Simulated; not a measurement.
# BiOCl (P4/nmm): band gap by G0W0 on HSE06

How far does one-shot GW move the HSE06 gap of BiOCl (P4/nmm)?

Calculated with an electronic-structure code; HSE06, then G0W0 on it, plane waves, PAW.

**What was measured.**

- Gap 3.36 eV: optical gap from Kubelka-Munk/Tauc analysis; UV-vis diffuse reflectance; powder (solvothermal hierarchical microspheres made without additive) (“Hydrothermal Crystallization of Bismuth Oxychlorides (BiOCl) Using Different Shape Control Reagents”, 2021, pmc:8123882).

- Gap 3.44 eV: optical gap from Tauc plot; UV-vis diffuse reflectance; powder (hydrothermal powder) (“Synergistic Piezo-Photocatalysis of BiOCl/NaNbO3 Heterojunction Piezoelectric Composite for High-Efficient Organic Pollutant Degradation”, 2022, pmc:8839476).

Most raw output is cut from this account.

In doubt: masses and optical values from hybrid runs of this build are listed as unsure (step 3), which bears on the screening that GW takes from such a start.

### Step 1. The structure

It takes space group P4/nmm (No. 129, tetragonal). Conventional cell: a = 3.886 Å, b = 3.886 Å, c = 7.349 Å, α = 90.00°, β = 90.00°, γ = 90.00°. Nearest to Bi lie 4 O at 2.31 Å and 4 Cl at 3.06 Å. Cl has 4 Bi at 3.06 Å nearest. Nearest to O lie 4 Bi at 2.31 Å. Farther neighbours and most contacts between anions are not listed.

The cell and positions come from the Crystallography Open Database and are kept as given unless a step says otherwise. Spin-orbit coupling is left out unless a step names it.

### Step 2. The starting point: HSE06

The screened hybrid is the usual rung above semilocal functionals: a quarter of exact exchange, cut off beyond a few ångström.

This step: DFT, HSE06, plane waves, PAW; PAW set soft_1.

The input, input.yaml:

```yaml
crystal:
  lattice:
    - [3.88551, 0.0, 0.0]
    - [0.0, 3.88551, 0.0]
    - [0.0, 0.0, 7.3489]
  atoms:
    - { symbol: Bi, position: [0.5, 0.0, 0.32904] }
    - { symbol: Bi, position: [0.0, 0.5, 0.67096] }
    - { symbol: Cl, position: [0.0, 0.5, 0.1472] }
    - { symbol: Cl, position: [0.5, 0.0, 0.8528] }
    - { symbol: O, position: [0.0, 0.0, 0.5] }
    - { symbol: O, position: [0.5, 0.5, 0.5] }
kpoints:
  mp_grid: { grid: [4, 4, 2] }
  band_path:
    path:
      - [0.0, 0.0, 0.0]
      - [0.0, 0.5, 0.0]
      - [0.5, 0.5, 0.0]
      - [0.0, 0.0, 0.5]
      - [0.0, 0.5, 0.5]
      - [0.5, 0.5, 0.5]
      - [0.0, 0.4, 0.5]
    npoints: 1
hamiltonian:
  xc: hse06
  pseudopotentials: { kind: paw, paw: { folder: soft_1 } }
scf:
  occupations: { method: fixed }
  n_extra_bands: 6
output:
  eigenvalues: true
  write_density: true
  write_potential: true
  elf: true
  volumetric_format: npy
```

Command:

```sh
dft run input.yaml --threads 4 --pin off --max-ram 138240MiB --backend cuda --events-out ev --progress --plain --runs-dir out --devices 1 --max-vram 26GiB
```

Run time: 14 s. Hardware: 1 × NVIDIA H100 80GB HBM3 (shared by 3 runs) with 4 threads of AMD EPYC 7R13 (Zen 3), shared host; peak memory 1.2 GiB.

Numbers from this step:

```
gap                     : 3.604 eV
valence top at          : k = (0.000, 0.400, 0.500)
conduction bottom at    : Z
least direct gap        : 4.134 eV
exact-exchange fraction : 0.25
```

The gap is indirect, with the least direct gap 0.53 eV higher.

ELF in the ac plane at fractional y = 0.000, with atoms of Bi and Cl and O within 0.2 Å of it. It is the smooth field of the valence electrons, not physical close to the nuclei.

Ten even steps from '0' (0.01) to '9' (0.89), each cell a mean:
```
00268999998510
00479999999730
01589864699840
01589842599840
01489976899730
00268999998510
00025889874100
11001355531001
65310011100135
88741000001578
78862000013788
47873111114886
68862233323797
89732343432489
76423322233247
32134213134212
00145311135310
00145432355310
00135555554200
00013555543100
00001222210000
00000000000000
00001233320000
00024788864100
```
Columns run along a (3.9 Å), rows up along c (7.3 Å). Atoms in or near the plane, at fractional coordinates: Bi at (0.50, 0.33), Cl at (0.50, 0.85), O at (0.00, 0.50).

Electrostatic potential energy in the ac plane at fractional y = 0.000, with atoms of Bi and Cl and O within 0.2 Å of it. With pseudopotentials it is smooth inside the atoms' cores, unlike the true potential.

Ten even steps from '_' (-44 eV) to '@' (15 eV), each cell a mean:
```
@@@@@@@@@@%%****##%%@@@@@@@@
@@@@@@@@%%++--::--**%%@@@@@@
@@@@@@@@**::::::::--##@@@@@@
@@@@@@@@**::::::::--##@@@@@@
@@@@@@@@##--::::::==%%@@@@@@
@@@@@@@@%%##++==++##@@@@@@@@
@@@@@@@@@@@@%%%%%%@@@@@@@@@@
@@@@@@@@@@@@@@@@@@@@@@@@@@@@
@@@@@@@@@@@@@@@@@@@@@@@@@@@@
**##@@@@@@@@@@@@@@@@@@@@%%##
::--##@@@@@@@@@@@@@@@@@@**--
__::++%%@@%%%%%%%%%%@@%%==..
..::**%%%%##**++**##%%%%==::
++**%%%%**--....::==**%%##++
%%@@%%##==..______..++##%%@@
@@@@%%**::__________--##%%@@
@@@@%%**--________..==##%%@@
@@@@%%##++::______::++%%@@@@
@@@@@@%%##++----==**##%%@@@@
@@@@@@@@%%%%######%%%%@@@@@@
@@@@@@@@@@@@@@%%@@@@@@@@@@@@
@@@@@@@@@@@@@@@@@@@@@@@@@@@@
@@@@@@@@@@@@@@@@@@@@@@@@@@@@
@@@@@@@@@@@@@@@@@@@@@@@@@@@@
```
Columns run along a (3.9 Å; values clipped at the 3rd and 97th percentile), rows up along c (7.3 Å). Atoms in or near the plane, at fractional coordinates: Bi at (0.50, 0.33), Cl at (0.50, 0.85), O at (0.00, 0.50).

### Step 3. G0W0 on the 6×6×4 mesh

G0W0 replaces the xc potential by the self-energy, built once from these orbitals. Only a window of levels is corrected, while the sums run over the empty bands that the input names. This step takes hard PAW files.

This step: G0W0 on HSE06, plane waves, PAW.

The input, input.yaml:

```yaml
crystal:
  lattice:
    - [3.88551, 0.0, 0.0]
    - [0.0, 3.88551, 0.0]
    - [0.0, 0.0, 7.3489]
  atoms:
    - { symbol: Bi, position: [0.5, 0.0, 0.32904] }
    - { symbol: Bi, position: [0.0, 0.5, 0.67096] }
    - { symbol: Cl, position: [0.0, 0.5, 0.1472] }
    - { symbol: Cl, position: [0.5, 0.0, 0.8528] }
    - { symbol: O, position: [0.0, 0.0, 0.5] }
    - { symbol: O, position: [0.5, 0.5, 0.5] }
kpoints:
  mp_grid: { grid: [6, 6, 4] }
hamiltonian:
  xc: hse06
  pseudopotentials: { kind: paw, source: dft }
scf:
  occupations: { method: fixed }
gw:
  n_empty_bands: 659
  ecut_chi: 190.0
  qp_bands: [v2, c2]
  qp_kpoints: band_edges
  screening: { model: contour_deformation }
```

Run time: 7.7 min. Hardware: 1 × NVIDIA H100 80GB HBM3 (shared by 3 runs) with 4 threads; peak memory 12 GiB.

Numbers from this step:

| Item | Value |
| --- | --- |
| bands summed | 695 |
| RPA ε∞ on this mesh (eigenvalues) | 4.014, 4.932, 4.932 |
| plane waves in the screening matrix | 669 |
| q-points in the mesh | 144 |
| G0W0 gap on the mesh | 4.119 eV |
| k of the valence top | 0, 0.3333, -0.5 |
| k of the conduction bottom | 0, 0, -0.5 |
| starting gap on the mesh | 3.662 eV |
| Z at the valence top | 0.7922 |
| Z at the conduction bottom | 0.8395 |
| least direct G0W0 gap on the computed points | 4.416 eV |

The gap on the mesh goes from 3.66 eV to 4.12 eV, a correction of +0.46 eV. Between the two edge states, bare exchange in place of the xc potential would open the gap by 6.15 eV, and correlation takes back 5.69 eV. The start differs from the 3.60 eV found before because this mesh misses an edge (the files differ too).

Limits: finite bands, cutoff and mesh; no spin-orbit coupling. v1 is the top filled band, c1 the lowest empty one. The levels before and after the correction (eV, zero at the valence-band top of each column):

```
       conduction bottom  valence top
HSE06               3.66         0.00
 G0W0               4.12         0.00
```

```
                   level  occupation  energy (eV)
HSE06      (0 0 -0.5) v2           2       -0.490
HSE06      (0 0 -0.5) v1           2       -0.476
HSE06      (0 0 -0.5) c1           0        3.662
HSE06      (0 0 -0.5) c2           0        4.128
HSE06  (0 0.333 -0.5) v2           2       -0.596
HSE06  (0 0.333 -0.5) v1           2        0.000
HSE06  (0 0.333 -0.5) c1           0        5.763
HSE06  (0 0.333 -0.5) c2           0        5.895
 G0W0      (0 0 -0.5) v2           2       -0.297
 G0W0      (0 0 -0.5) v1           2       -0.711
 G0W0      (0 0 -0.5) c1           0        4.119
 G0W0      (0 0 -0.5) c2           0        4.550
 G0W0  (0 0.333 -0.5) v2           2       -0.617
 G0W0  (0 0.333 -0.5) v1           2        0.000
 G0W0  (0 0.333 -0.5) c1           0        6.285
 G0W0  (0 0.333 -0.5) c2           0        6.461
```

The parts of the quasiparticle energy at the two band edges (eV; QP = start + Σx + Σc − Vxc):

```
 run               edge  start      Σx     Σc     Vxc     Z     QP
G0W0        valence top   8.06  -22.32   2.15  -19.87  0.79   7.76
G0W0  conduction bottom  11.72   -9.52  -3.55  -13.22  0.84  11.88
```

For a hybrid start, Vxc holds its share of exact exchange.

The mesh misses an edge: the HSE06 gap is 3.66 eV on it and 3.60 eV over the chosen points and its own mesh together. Taking the shift of +0.46 eV as rigid gives 4.06 eV for the zone.

### Step 4. Results

```json
{
 "HSE06 gap": "3.60 eV, indirect",
 "G0W0 gap on the mesh": "4.12 eV, from k = (0.000, 0.333, -0.500) to k = (0.000, 0.000, -0.500)",
 "G0W0 gap over the zone (rigid shift)": "4.06 eV",
 "GW settings": "6×6×4 mesh, 659 empty bands, screening to 190 eV, hard PAW files",
 "known limits": "not at the basis limit; no spin-orbit coupling"
}
```

In words: The correction moves the gap on the mesh from 3.66 eV to 4.12 eV (+0.46 eV): the valence edge shifts by −0.30 eV and the conduction edge by +0.15 eV on the run's own scale. Z is 0.79 and 0.84 at the edges, as usual for well-defined quasiparticles. The GW step took 7.7 min, about 34 times the 14 s of the HSE06 step. Bands and cutoff are finite, so the gap is not at the basis limit. The miss can reach some tenths of an eV and take either sign; the mesh is an error of its own. Against experiment, by G0W0@HSE06: the gap of 4.06 eV lies +0.70 eV from the measured 3.36 eV (optical, 2021); the gap of 4.06 eV lies +0.62 eV from the measured 3.44 eV (optical, 2022). An exciton line or allowed optical edge lies below the quasiparticle gap by the binding energy; a forbidden edge can push the onset above it. The calculation has static nuclei and no excitons; a measured gap holds zero-point and thermal motion, which mostly lowers it. With atoms this heavy the missing spin-orbit coupling can matter too. Where an edge is built on 6p states of lead, bismuth or thallium, scalar-relativistic gaps usually stand too wide, by a few tenths to over one eV.

[Paths, hosts, dates, memory and timing lines, banners, echoed tables and standing remarks are left out of the program output.]

[Logs are printed without paths, hosts, clocks, repeated set-up lines and the standing remarks that a program may print on its own settings, such as how far it seeks lower states.]

[Runs of the session that timed out or met a known fault of the program may be left out.]

[Cells called generated may have been cut or substituted from an entry of the Crystallography Open Database or the Materials Project.]

[Hosts, paths, dates, database ids (printed as entryN), source tags and the programs' standing remarks are cut or masked in the printed files.]
